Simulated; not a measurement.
**NaNiO2: which magnetic order is lowest**

A self-consistent run ends on one state, which hangs on the start. Several orders of NaNiO2 are therefore started and their energies compared.

Main program and level: unnamed code; PBE with U = 6 eV on Ni d; plane-wave spin-polarised DFT, collinear, default PAW files, self-consistent single point.

**What experiment says.**

For NaNiO2, monoclinic Jahn-Teller distorted layered structure (30 g polycrystalline, solid-state synthesis in O2), “Ordering and Spin Waves in NaNiO2 : A Stacked Quantum Ferromagnet” (2004, arxiv:cond-mat/0409727) gives, by neutron diffraction: moment (ordered moment per Ni, approximate) about 1 μB [only stated as consistent with modelling of very weak magnetic Bragg peaks; no refined …].

## 1. The starting structure

The structure is monoclinic, space group C2/m (No. 12). The conventional cell has a = 5.330 Å, b = 2.860 Å, c = 5.590 Å, α = 90.00°, β = 110.50°, γ = 90.00°. Na has 6 O at 2.29 to 2.34 Å nearest. Nearest to Ni lie 6 O at 1.95 to 2.17 Å. O has 3 Ni at 1.95 to 2.17 Å and 3 Na at 2.29 to 2.34 Å nearest. Farther neighbours and most contacts between anions are not listed.

## 2. Order 1, typed as ferro +

The density is converged from the given moments; the state reached depends on that start.

All moments start parallel, the simplest order.

File input.yaml:

```yaml
crystal:
  lattice:
    - [2.665, -1.43, 0.0]
    - [2.665, 1.43, 0.0]
    - [-1.9576592612, 0.0, 5.2359975379]
  atoms:
    - { symbol: Na, position: [0.5, 0.5, 0.5] }
    - { symbol: Ni, position: [0.0, 0.0, 0.0], spin: 2.0 }
    - { symbol: O, position: [0.278, 0.278, 0.795] }
    - { symbol: O, position: [0.722, 0.722, 0.205] }
magnetization:
  spin_polarized: true
kpoints:
  mp_grid: { grid: [12, 12, 6] }
hamiltonian:
  xc: pbe
  hubbard: { sites: [{ species: Ni, l: d, u_eff: 6.0 }] }
scf:
  occupations: { method: fermi_dirac, width: 0.05 }
checkpoint:
  write: ground.run
  compress: false
  write_wavefunctions: false
  write_every: 100000
```

On the command line:

```bash
$ dft run input.yaml --threads 2 --pin off --max-ram 5120MiB --backend cpu --events-out ev --progress --plain --runs-dir out
```

Numbers of over 12 decimals in the logs are rounded to 6 here.

Log:

```text
Na: projections on atomic orbitals take those of the free atom [He] 2s2 2p6 3s1, of charge +0.00 (hamiltonian.pseudopotentials.projection_atoms); the dataset's partial waves leave at most 1.8e-8 of an orbital's norm unspanned inside its sphere
Ni: projections on atomic orbitals take those of the free atom [Ne] 3s2 3p6 3d8 4s2, of charge +0.00 (hamiltonian.pseudopotentials.projection_atoms); the dataset's partial waves leave at most 1.6e-6 of an orbital's norm unspanned inside its sphere
O: projections on atomic orbitals take those of the free atom [He] 2s2 2p4, of charge +0.00 (hamiltonian.pseudopotentials.projection_atoms); the dataset's partial waves leave at most 1.9e-8 of an orbital's norm unspanned inside its sphere
Engine: dft, aarch64-unknown-linux-gnu
Pseudopotentials: kind: paw
Pseudopotential: Na, paw, valence charge 9, recommended cutoff 420 eV (normal), Na.paw
Pseudopotential: Ni, paw, valence charge 18, recommended cutoff 420 eV (normal), Ni.paw
Pseudopotential: O, paw, valence charge 6, recommended cutoff 420 eV (normal), O.paw
Functional definition: PBE
  parameter kappa = 0.804
  parameter beta = 0.066725
  exchange = pbe_x(kappa = kappa, mu = beta*pi^2/3)
  correlation = pbe_c(beta = beta)
Crystal: 4 atoms, lattice volume = 39.908 Å³
Basis set: ecut = 420 eV, 775 PW (Γ)
Bands: 25, of which v1, the nominal top of the filled ones, is band 20 counted from 1 (19 counted from 0)
Symmetry: 4 space group operations
Space group: C2/m (ITA 12), of the structure as read, at distance tolerance 3.4e-5 Å
Magnetic group: BNS 12.58 (UNI 65), of the structure as read, at distance tolerance 3.4e-5 Å
k-points: 242 of 864
Non-local potential: Na, projectors of the file, l = 0: 3, l = 1: 2, l = 2: 1
Non-local potential: Ni, projectors of the file, l = 0: 3, l = 1: 2, l = 2: 3, l = 3: 1
Non-local potential: O, projectors of the file, l = 0: 2, l = 1: 2, l = 2: 1
PAW form: soft (Blöchl's): semilocal exchange-correlation on the pseudo side does not see the compensation charge
PAW one-centre angular grid: Na, 110 points (default); XC on 64 Gauss nodes
PAW one-centre angular grid: Ni, 590 points (default); XC on 64 Gauss nodes
PAW one-centre angular grid: O, 110 points (default); XC on 64 Gauss nodes
Initial density: superposition of atomic densities (chi_scale 0.1, normalization cell, long waves kept (reshape's long-wave potential 0.10 eV rms))
Starting moments: Σ|m| = 2 μB on 1 of 4 sites
Initial wavefunctions: pseudopotential atomic-orbital guess
Functional: x = pbe(κ = 0.804, μ = 0.219515), c = pbe(β = 0.066725)
SCF iter   1: F=—  HF=-8460.217074 eV  |F-HF|=—  |Δ(HF+E_count)|=         —  Δρ=2.60e-1 (↑7.44e-2 ↓2.60e-1)  dr2=3.06e1  dr2_m=3.96e0  M=0.923 μB ∫|m|=0.935 μB  β_m=0.30  ethr=3.10e-3  ⟨swp⟩=5.2  Hψ=46684  notcnv=0
preconditioner: auto → Kerker (q_TF=auto, 2.718 Å⁻¹)  [metal: Δε(μ)=0.002 eV  Ē_g=17.966 eV  σ=0.050 eV  W_gap=0.01  n_scr=16 (ndim 8)  ℏωp=31.7 eV  f_vac=0.000  D(μ)=2.52/eV (n_scr^D=28)]
spin=Collinear: Kerker preconditioning applied to the charge; magnetization (m = ρ↑ − ρ↓) channel mixes plain (no charge-response kernel on spin).
SCF iter   2: F=—  HF=-8457.091346 eV  |F-HF|=—  |Δ(HF+E_count)|=    3.13e0  Δρ=5.59e-2 (↑5.59e-2 ↓5.54e-2)  dr2=2.12e0  dr2_m=1.73e-1  M=1.452 μB ∫|m|=1.502 μB  β_m=0.30  ethr=3.10e-3  ⟨swp⟩=3.2  Hψ=31080  notcnv=0  defer=63
SCF iter   3: F=—  HF=-8457.395823 eV  |F-HF|=—  |Δ(HF+E_count)|=   3.04e-1  Δρ=4.73e-2 (↑3.86e-2 ↓4.73e-2)  dr2=6.89e-1  dr2_m=3.48e-1  M=1.000 μB ∫|m|=1.260 μB  β_m=0.30  ethr=3.10e-3  ⟨swp⟩=2.8  Hψ=24515  notcnv=0  defer=262
SCF iter   4: F=—  HF=-8457.785294 eV  |F-HF|=—  |Δ(HF+E_count)|=   3.89e-1  Δρ=2.30e-2 (↑2.20e-2 ↓2.30e-2)  dr2=1.43e-1  dr2_m=1.42e-1  M=1.000 μB ∫|m|=1.332 μB  β_m=1.00  ethr=1.77e-3  ⟨swp⟩=2.8  Hψ=27886  notcnv=0  defer=303
SCF iter   5: F=—  HF=-8458.024334 eV  |F-HF|=—  |Δ(HF+E_count)|=   2.39e-1  Δρ=1.95e-2 (↑1.27e-2 ↓1.95e-2)  dr2=4.68e-1  dr2_m=8.78e-3  M=1.000 μB ∫|m|=1.404 μB  β_m=1.00  ethr=3.68e-4  ⟨swp⟩=2.6  Hψ=24491  notcnv=0  defer=303
SCF iter   6: F=—  HF=-8458.145299 eV  |F-HF|=—  |Δ(HF+E_count)|=   1.21e-1  Δρ=6.88e-3 (↑6.88e-3 ↓5.57e-3)  dr2=6.37e-2  dr2_m=7.41e-4  M=1.000 μB ∫|m|=1.424 μB  β_m=1.00  ethr=3.68e-4  ⟨swp⟩=3.0  Hψ=21246  notcnv=0  defer=317
SCF iter   7: F=—  HF=-8458.227514 eV  |F-HF|=—  |Δ(HF+E_count)|=   8.22e-2  Δρ=5.96e-3 (↑3.98e-3 ↓5.96e-3)  dr2=6.28e-2  dr2_m=7.81e-4  M=1.000 μB ∫|m|=1.444 μB  β_m=1.00  ethr=1.63e-4  ⟨swp⟩=2.2  Hψ=21523  notcnv=0  defer=320
SCF iter   8: F=—  HF=-8458.267154 eV  |F-HF|=—  |Δ(HF+E_count)|=   3.96e-2  Δρ=5.84e-3 (↑5.84e-3 ↓5.58e-3)  dr2=3.22e-2  dr2_m=2.27e-4  M=1.000 μB ∫|m|=1.447 μB  β_m=1.00  ethr=1.61e-4  ⟨swp⟩=2.6  Hψ=18438  notcnv=0  defer=320
SCF iter   9: F=—  HF=-8458.292393 eV  |F-HF|=—  |Δ(HF+E_count)|=   2.52e-2  Δρ=2.91e-3 (↑1.85e-3 ↓2.91e-3)  dr2=4.78e-3  dr2_m=9.34e-4  M=1.000 μB ∫|m|=1.466 μB  β_m=1.00  ethr=8.26e-5  ⟨swp⟩=2.0  Hψ=17733  notcnv=0  defer=316
SCF iter  10: F=—  HF=-8458.304849 eV  |F-HF|=—  |Δ(HF+E_count)|=   1.25e-2  Δρ=3.06e-3 (↑1.59e-3 ↓3.06e-3)  dr2=5.08e-3  dr2_m=2.73e-4  M=1.000 μB ∫|m|=1.479 μB  β_m=1.00  ethr=1.23e-5  ⟨swp⟩=2.2  Hψ=18485  notcnv=0  defer=316
[...]
spin-set hold released at iteration 11 (site moments contracting): the magnetisation degrees of freedom join the quasi-Newton model from the next iteration; the mixer history was flushed
[...]
SCF iter  15: F=—  HF=-8458.330388 eV  |F-HF|=—  |Δ(HF+E_count)|=   5.00e-4  Δρ=1.65e-3 (↑1.65e-3 ↓2.50e-4)  dr2=5.90e-4  dr2_m=2.58e-4  M=1.000 μB ∫|m|=1.564 μB  β_m=0.92  ethr=4.15e-6  ⟨swp⟩=1.8  Hψ=15672  notcnv=0  defer=315
SCF iter  16: F=—  HF=-8458.330603 eV  |F-HF|=—  |Δ(HF+E_count)|=   2.15e-4  Δρ=4.79e-4 (↑1.29e-4 ↓4.79e-4)  dr2=6.34e-5  dr2_m=2.50e-5  M=1.000 μB ∫|m|=1.585 μB  β_m=0.96  ethr=1.51e-6  ⟨swp⟩=2.3  Hψ=22533  notcnv=0  defer=315
SCF iter  17: F=—  HF=-8458.330646 eV  |F-HF|=—  |Δ(HF+E_count)|=   4.31e-5  Δρ=2.08e-4 (↑8.29e-5 ↓2.08e-4)  dr2=1.66e-5  dr2_m=2.72e-6  M=1.000 μB ∫|m|=1.593 μB  β_m=0.93  ethr=1.63e-7  ⟨swp⟩=2.1  Hψ=18760  notcnv=0  defer=315
SCF iter  18: F=—  HF=-8458.330649 eV  |F-HF|=—  |Δ(HF+E_count)|=   2.57e-6  Δρ=6.15e-5 (↑6.15e-5 ↓3.16e-5)  dr2=1.51e-6  dr2_m=3.41e-7  M=1.000 μB ∫|m|=1.596 μB  β_m=0.96  ethr=4.26e-8  ⟨swp⟩=2.4  Hψ=18839  notcnv=0  defer=315
SCF iter  19: F=—  HF=-8458.330650 eV  |F-HF|=—  |Δ(HF+E_count)|=   1.22e-6  Δρ=2.13e-5 (↑2.13e-5 ↓1.52e-5)  dr2=4.02e-7  dr2_m=2.59e-8  M=1.000 μB ∫|m|=1.597 μB  β_m=0.98  ethr=3.88e-9  ⟨swp⟩=1.6  Hψ=14358  notcnv=0  defer=315
iter 20 met the thresholds in force, and the SCF goes on: an eigenvalue changes by 1.80 meV, over its tolerance of 0.50 meV (output.eigenvalues, Limitations)
SCF iter  20: F=-8458.330650 eV  HF=-8458.330650 eV  |F-HF|=4.35e-8  |Δ(HF+E_count)|=   1.68e-7  Δρ=9.74e-6 (↑7.36e-6 ↓9.74e-6)  dr2=9.68e-8  dr2_m=4.69e-9  M=1.000 μB ∫|m|=1.598 μB  β_m=0.99  ethr=2.56e-10  ⟨swp⟩=1.4  Hψ=28929  notcnv=0
SCF iter  21: F=-8458.330650 eV  HF=-8458.330650 eV  |F-HF|=2.54e-9  |Δ(HF+E_count)|=   1.32e-7  Δρ=3.79e-6 (↑3.36e-6 ↓3.79e-6)  dr2=7.19e-9  dr2_m=1.42e-9  M=1.000 μB ∫|m|=1.598 μB  ethr=2.48e-10  ⟨swp⟩=1.1  Hψ=30477  notcnv=0
SCF 1 converged in 21 iterations: F = -8458.330650 eV  dr2 = 7.19e-9
  greatest PAW one-centre occupation: 1.001 electrons in one spin orbital (limit 2), on the Ni atom at site 1 (counted from 0), in its partial waves of l = 1
Symmetry: 2 space group operations
k-points: 436 of 864
Initial density: read from a saved state, or passed on in memory by an earlier SCF of this step, an earlier step, the calling program or the single point that the run made first
Starting moments: Σ|m| = 2 μB on 1 of 4 sites; this step starts from the density that it was given
Initial wavefunctions: those read from a saved state, or passed on in memory by an earlier step or the calling program
iter 1 solved again at ethr=1.84e-11 eV; its pass at ethr=2.56e-6 eV (dr2=7.18e-9 eV) is discarded
SCF iter   1: F=—  HF=-8458.330650 eV  |F-HF|=—  |Δ(HF+E_count)|=         —  Δρ=3.80e-6 (↑3.36e-6 ↓3.80e-6)  dr2=7.18e-9  dr2_m=1.44e-9  M=1.000 μB ∫|m|=1.598 μB  ethr=1.84e-11  ⟨swp⟩=1.0  Hψ=110771  notcnv=0
preconditioner: auto → Kerker (q_TF=auto, 2.718 Å⁻¹)  [metal: Δε(μ)=0.004 eV  Ē_g=17.506 eV  σ=0.050 eV  W_gap=0.02  n_scr=16 (ndim 8)  ℏωp=31.7 eV  f_vac=0.059  D(μ)=0.38/eV (n_scr^D=2)]
spin=Collinear: Kerker preconditioning applied to the charge; magnetization (m = ρ↑ − ρ↓) channel mixes plain (no charge-response kernel on spin).
an SCF along what the orbitals of the run's state read of its open shells (or to have them read: on a GPU, or by another smearing), with 2 of the crystal's symmetry operations given up (436 k-points in place of 242), reached no lower state that the run goes on to. This is no proof of a minimum
SCF converged after 21 iterations
an eigenvalue changed by more than its tolerance at an iteration that met the thresholds in force, so the SCF went on 1 time: the last check found none over its tolerance
Magnetization: 1.0000 μB (20.0000 up, 19.0000 down)
Absolute magnetization: 1.6038 μB (∫|ρ↑−ρ↓|, with the PAW one-centre terms)
Spin contamination: 0.1967 ħ² per cell (⟨S²⟩ above its minimum at these occupations)
Per-site moments (μB) at R_I (Å): [(0.000576828, 0.945011), (1.198718, 0.805007), (-0.114755, 0.805007), (-0.114755, 0.805007)]
Free energy (F): -8458.330650 eV
Harris-Foulkes:  -8458.330650 eV  (|F-HF|=2.54e-9)
Internal energy: -8458.327199 eV  (E = F + TS)
E sigma→0 (E₀):  -8458.328925 eV
Entropy (-TS):   -0.003451 eV (-0.863 meV/atom)
Fermi energy:    8.924698 eV
--- Per-component energies (eV) ---
  E_band       = -610.645880
  E_kinetic    = 746.438243
  E_local      = -6195.066909  (includes V_loc(G=0)·N_el)
  E_nonlocal   = 846.074837
  E_hartree    = 2492.948180
  E_xc         = -270.587584
  E_vxc        = -346.722665  (∫ρ·V_xc dr)
  E_hubbard    = 1.750085  (on-site DFT+U / exact-exchange correction)
  E_vhub       = -21.120831  (the Hubbard potential's part of the band-sum identity)
  E_paw        = -2204.068083  (= ΣΔE_a)
  E_vpaw       = -626.155926  (= ΣTr[D̂ρ^β])
  E_aug_tail   = 0.005142  (compensation charges beyond the density's cutoff)
  E_ewald      = -3875.821109
  E_smearing   = -0.003451  (= −TS)
  E_closure    = 0.000000  (closes the sum)
  Σ components = -8458.330650   (vs F -8458.330650, Δ=0.00e0)
Occupation matrices written to <dir>
```

Run time: 44 s. Hardware: 2 threads of Arm Neoverse V2, shared host; peak memory 1.6 GiB; 86 s of CPU time.

Reading the cycles: dr2 is the Hartree energy of the density residual (eV), the measure of convergence; HF is the Harris–Foulkes estimate of the energy, which meets the free energy F at convergence.

Site moment by atom:

| atom | site moment (μB) |
| --- | --- |
| Na1 | 0.00 |
| Ni2 | 1.20 |
| O3 | -0.11 |
| O4 | -0.11 |

The run ends ferromagnetic, with moments up to 1.20 μB.

## 3. Run 2 (antiferro q=(0,1/2,0) +−)

Wavevectors q are in fractions of the reciprocal vectors of the first cell as typed.

Opposed moments come next; the k mesh has the same density, so that energies compare.

To compare like with like, the orbital state of the lowest run so far is carried over.

The cell is doubled to 8 atoms to hold this order.

File input.yaml:

```yaml
crystal:
  lattice:
    - [2.665, -1.43, 0.0]
    - [5.33, 2.86, 0.0]
    - [-1.9576592612, 0.0, 5.2359975379]
  atoms:
    - { symbol: Na, position: [0.5, 0.25, 0.5] }
    - { symbol: Na, position: [0.5, 0.75, 0.5] }
    - { symbol: Ni, position: [0.0, 0.0, 0.0], spin: 2.0 }
    - { symbol: Ni, position: [0.0, 0.5, 0.0], spin: -2.0 }
    - { symbol: O, position: [0.278, 0.139, 0.795] }
    - { symbol: O, position: [0.278, 0.639, 0.795] }
    - { symbol: O, position: [0.722, 0.361, 0.205] }
    - { symbol: O, position: [0.722, 0.861, 0.205] }
magnetization:
  spin_polarized: true
kpoints:
  mp_grid: { grid: [12, 6, 6] }
hamiltonian:
  xc: pbe
  hubbard:
    occupation_matrices:
      a1_more:
        matrix:
          - [0.9975, -0.0012, 0.0, -0.0004, 0.0]
          - [-0.0012, 0.9919, 0.0, -0.004, 0.0]
          - [0.0, 0.0, 0.816, 0.0, 0.1193]
          - [-0.0004, -0.004, 0.0, 0.9945, 0.0]
          - [0.0, 0.0, 0.1193, 0.0, 0.9195]
      a1_less:
        matrix:
          - [0.9954, 0.032, 0.0, 0.0257, 0.0]
          - [0.032, 0.5053, 0.0, -0.393, 0.0]
          - [0.0, 0.0, 0.5395, 0.0, 0.3282]
          - [0.0257, -0.393, 0.0, 0.6842, 0.0]
          - [0.0, 0.0, 0.3282, 0.0, 0.7625]
    sites:
      - { site: 2, l: d, u_eff: 6.0, starting_ns: [{ spin: up, occupation_matrix: a1_more }, { spin: down, occupation_matrix: a1_less }] }
      - { site: 3, l: d, u_eff: 6.0, starting_ns: [{ spin: up, occupation_matrix: a1_less }, { spin: down, occupation_matrix: a1_more }] }
scf:
  occupations: { method: fermi_dirac, width: 0.05 }
  lower_state_search: "off"
checkpoint:
  write: ground.run
  compress: false
  write_wavefunctions: false
  write_every: 100000
```

Log:

```text
[...]
Crystal: 8 atoms, lattice volume = 79.816 Å³
Basis set: ecut = 420 eV, 1561 PW (Γ)
Bands: 50, of which v1, the nominal top of the filled ones, is band 39 counted from 1 (38 counted from 0)
Symmetry: 2 space group operations
[...]
k-points: 220 of 432
[...]
Starting moments: Σ|m| = 4 μB on 2 of 8 sites
Starting magnetic order: antiferromagnet; a translation exchanges its spin sublattices: spin-degenerate at every k-point
[...]
the translation (0, 0.5, 0) carries every atom to within crystal.symmetry.tolerance of an atom of its element with the starting moment reversed, but both spin channels are solved: the dense FFT box has an odd point count along it
SCF iter   1: F=—  HF=-16920.886046 eV  |F-HF|=—  |Δ(HF+E_count)|=         —  Δρ=1.42e-1 (↑1.42e-1 ↓1.42e-1)  dr2=3.32e1  dr2_m=3.92e0  M=-0.000 μB ∫|m|=2.187 μB  β_m=0.30  ethr=3.10e-3  ⟨swp⟩=5.8  Hψ=75306  notcnv=0  defer=40
[...]
SCF iter   2: F=—  HF=-16916.970997 eV  |F-HF|=—  |Δ(HF+E_count)|=    3.92e0  Δρ=5.93e-2 (↑5.93e-2 ↓5.93e-2)  dr2=3.40e0  dr2_m=9.40e-1  M=0.000 μB ∫|m|=2.886 μB  β_m=0.30  ethr=3.10e-3  ⟨swp⟩=3.4  Hψ=49957  notcnv=0  defer=1182
[...]
spin=Collinear: Resta preconditioning applied to the charge; magnetization (m = ρ↑ − ρ↓) channel mixes plain (no charge-response kernel on spin).
SCF iter   3: F=—  HF=-16916.643113 eV  |F-HF|=—  |Δ(HF+E_count)|=   3.28e-1  Δρ=3.74e-2 (↑3.74e-2 ↓3.74e-2)  dr2=1.26e0  dr2_m=4.39e-1  M=0.000 μB ∫|m|=2.894 μB  β_m=0.30  ethr=3.10e-3  ⟨swp⟩=2.5  Hψ=36417  notcnv=0  defer=1672
[...]
SCF iter  21: F=-16916.635236 eV  HF=-16916.635236 eV  |F-HF|=1.84e-9  |Δ(HF+E_count)|=   3.92e-9  Δρ=1.36e-6 (↑1.36e-6 ↓1.29e-6)  dr2=2.95e-9  dr2_m=3.10e-10  M=0.000 μB ∫|m|=3.000 μB  ethr=4.09e-11  ⟨swp⟩=1.5  Hψ=52576  notcnv=0
SCF 1 converged in 21 iterations: F = -16916.635236 eV  dr2 = 2.95e-9
[...]
SCF converged after 21 iterations
[...]
Magnetization: 0.0000 μB (39.0000 up, 39.0000 down)
Absolute magnetization: 3.0186 μB (∫|ρ↑−ρ↓|, with the PAW one-centre terms)
[...]
Per-site moments (μB) at R_I (Å): [(-1.95595519053477e-8, 0.945011), (-1.9559551877157042e-8, 0.945011), (1.156960, 0.805007), (-1.156958, 0.805007), (0.056936, 0.805007), (-0.056936, 0.805007), (-0.056936, 0.805007), (0.056936, 0.805007)]
Free energy (F): -16916.635236 eV
[...]
Internal energy: -16916.631455 eV  (E = F + TS)
E sigma→0 (E₀):  -16916.633345 eV
Entropy (-TS):   -0.003781 eV (-0.473 meV/atom)
Fermi energy:    8.899928 eV
[...]
--- Specified on-site occupations, and those of the state reported ---
  electrons in the specified blocks: 16.4126 specified, 16.4170 found
  site 3 (l=d) ↓: largest change of an orbital's occupation 0.0273; electrons 4.7194 specified, 4.6994 found; spectral distance 0.0255
  site 2 (l=d) ↑: largest change of an orbital's occupation 0.0273; electrons 4.7194 specified, 4.6994 found; spectral distance 0.0255
[...]
Occupation matrices written to <dir>
```

It took 1.8 min on 2 threads; peak memory 1.5 GiB.

Site moment by atom:

| atom | site moment (μB) |
| --- | --- |
| Na1 | 0.00 |
| Na2 | 0.00 |
| Ni3 | 1.16 |
| Ni4 | -1.16 |
| O5 | 0.06 |
| O6 | -0.06 |
| O7 | -0.06 |
| O8 | 0.06 |

The run ends antiferromagnetic, with moments up to 1.16 μB, 3.26 meV an atom above the first run in free energy.

## 4. Run 3 (antiferro q=(0,0,1/2) +−)

The density is converged from the given moments; the state reached depends on that start.

To compare like with like, the orbital state of the lowest run so far is carried over.

The cell is doubled to 8 atoms to hold this order.

This run holds the same structure in another cell (b 6.049 → 3.024 Å, c 5.590 → 11.180 Å).

input.yaml, the sections that differ from step 3:

```yaml
crystal:
  lattice:
    - [2.665, -1.43, 0.0]
    - [2.665, 1.43, 0.0]
    - [-3.9153185224, 0.0, 10.4719950758]
  atoms:
    - { symbol: Na, position: [0.5, 0.5, 0.25] }
    - { symbol: Na, position: [0.5, 0.5, 0.75] }
    - { symbol: Ni, position: [0.0, 0.0, 0.0], spin: 2.0 }
    - { symbol: Ni, position: [0.0, 0.0, 0.5], spin: -2.0 }
    - { symbol: O, position: [0.278, 0.278, 0.3975] }
    - { symbol: O, position: [0.278, 0.278, 0.8975] }
    - { symbol: O, position: [0.722, 0.722, 0.1025] }
    - { symbol: O, position: [0.722, 0.722, 0.6025] }
kpoints:
  mp_grid: { grid: [12, 12, 3] }
# magnetization, hamiltonian, scf, checkpoint: as in step 3
```

Log:

```text
[...]
Crystal: 8 atoms, lattice volume = 79.816 Å³
Basis set: ecut = 420 eV, 1543 PW (Γ)
Bands: 50, of which v1, the nominal top of the filled ones, is band 39 counted from 1 (38 counted from 0)
Symmetry: 4 space group operations
[...]
k-points: 121 of 432
[...]
Starting moments: Σ|m| = 4 μB on 2 of 8 sites
[...]
Free energy (F): -16916.655346 eV
[...]
Internal energy: -16916.649380 eV  (E = F + TS)
E sigma→0 (E₀):  -16916.652363 eV
Entropy (-TS):   -0.005966 eV (-0.746 meV/atom)
Fermi energy:    8.951477 eV
[...]
--- Specified on-site occupations, and those of the state reported ---
  electrons in the specified blocks: 16.4126 specified, 16.4138 found
[...]
Occupation matrices written to <dir>
[key lines of the parts left out:]
SCF converged after 20 iterations
Magnetization: 0.0000 μB (39.0000 up, 39.0000 down)
```

Elapsed: 62 s, on 2 threads; peak memory 0.98 GiB; 2.1 min of CPU time.

Site moment by atom:

| atom | site moment (μB) |
| --- | --- |
| Na1 | 0.00 |
| Na2 | 0.00 |
| Ni3 | 1.19 |
| Ni4 | -1.19 |
| O5 | 0.11 |
| O6 | -0.11 |
| O7 | -0.11 |
| O8 | 0.11 |

The run ends antiferromagnetic, with moments up to 1.19 μB, 0.744 meV an atom above the first run in free energy.

[end of part 1 of 2]

[Logs and program files are shortened in this print: banners, set-up blocks, solver, clock and traceback lines can be left out without a mark of their own.]

[Logs are printed without paths, hosts, clocks, repeated set-up lines and the standing remarks that a program may print on its own settings, such as how far it seeks lower states.]

[Hosts, paths, dates, database ids (printed as entryN), source tags and the programs' standing remarks are cut or masked in the printed files.]

[Where a cell is said to come from a database of computed structures, the database is the Materials Project.]
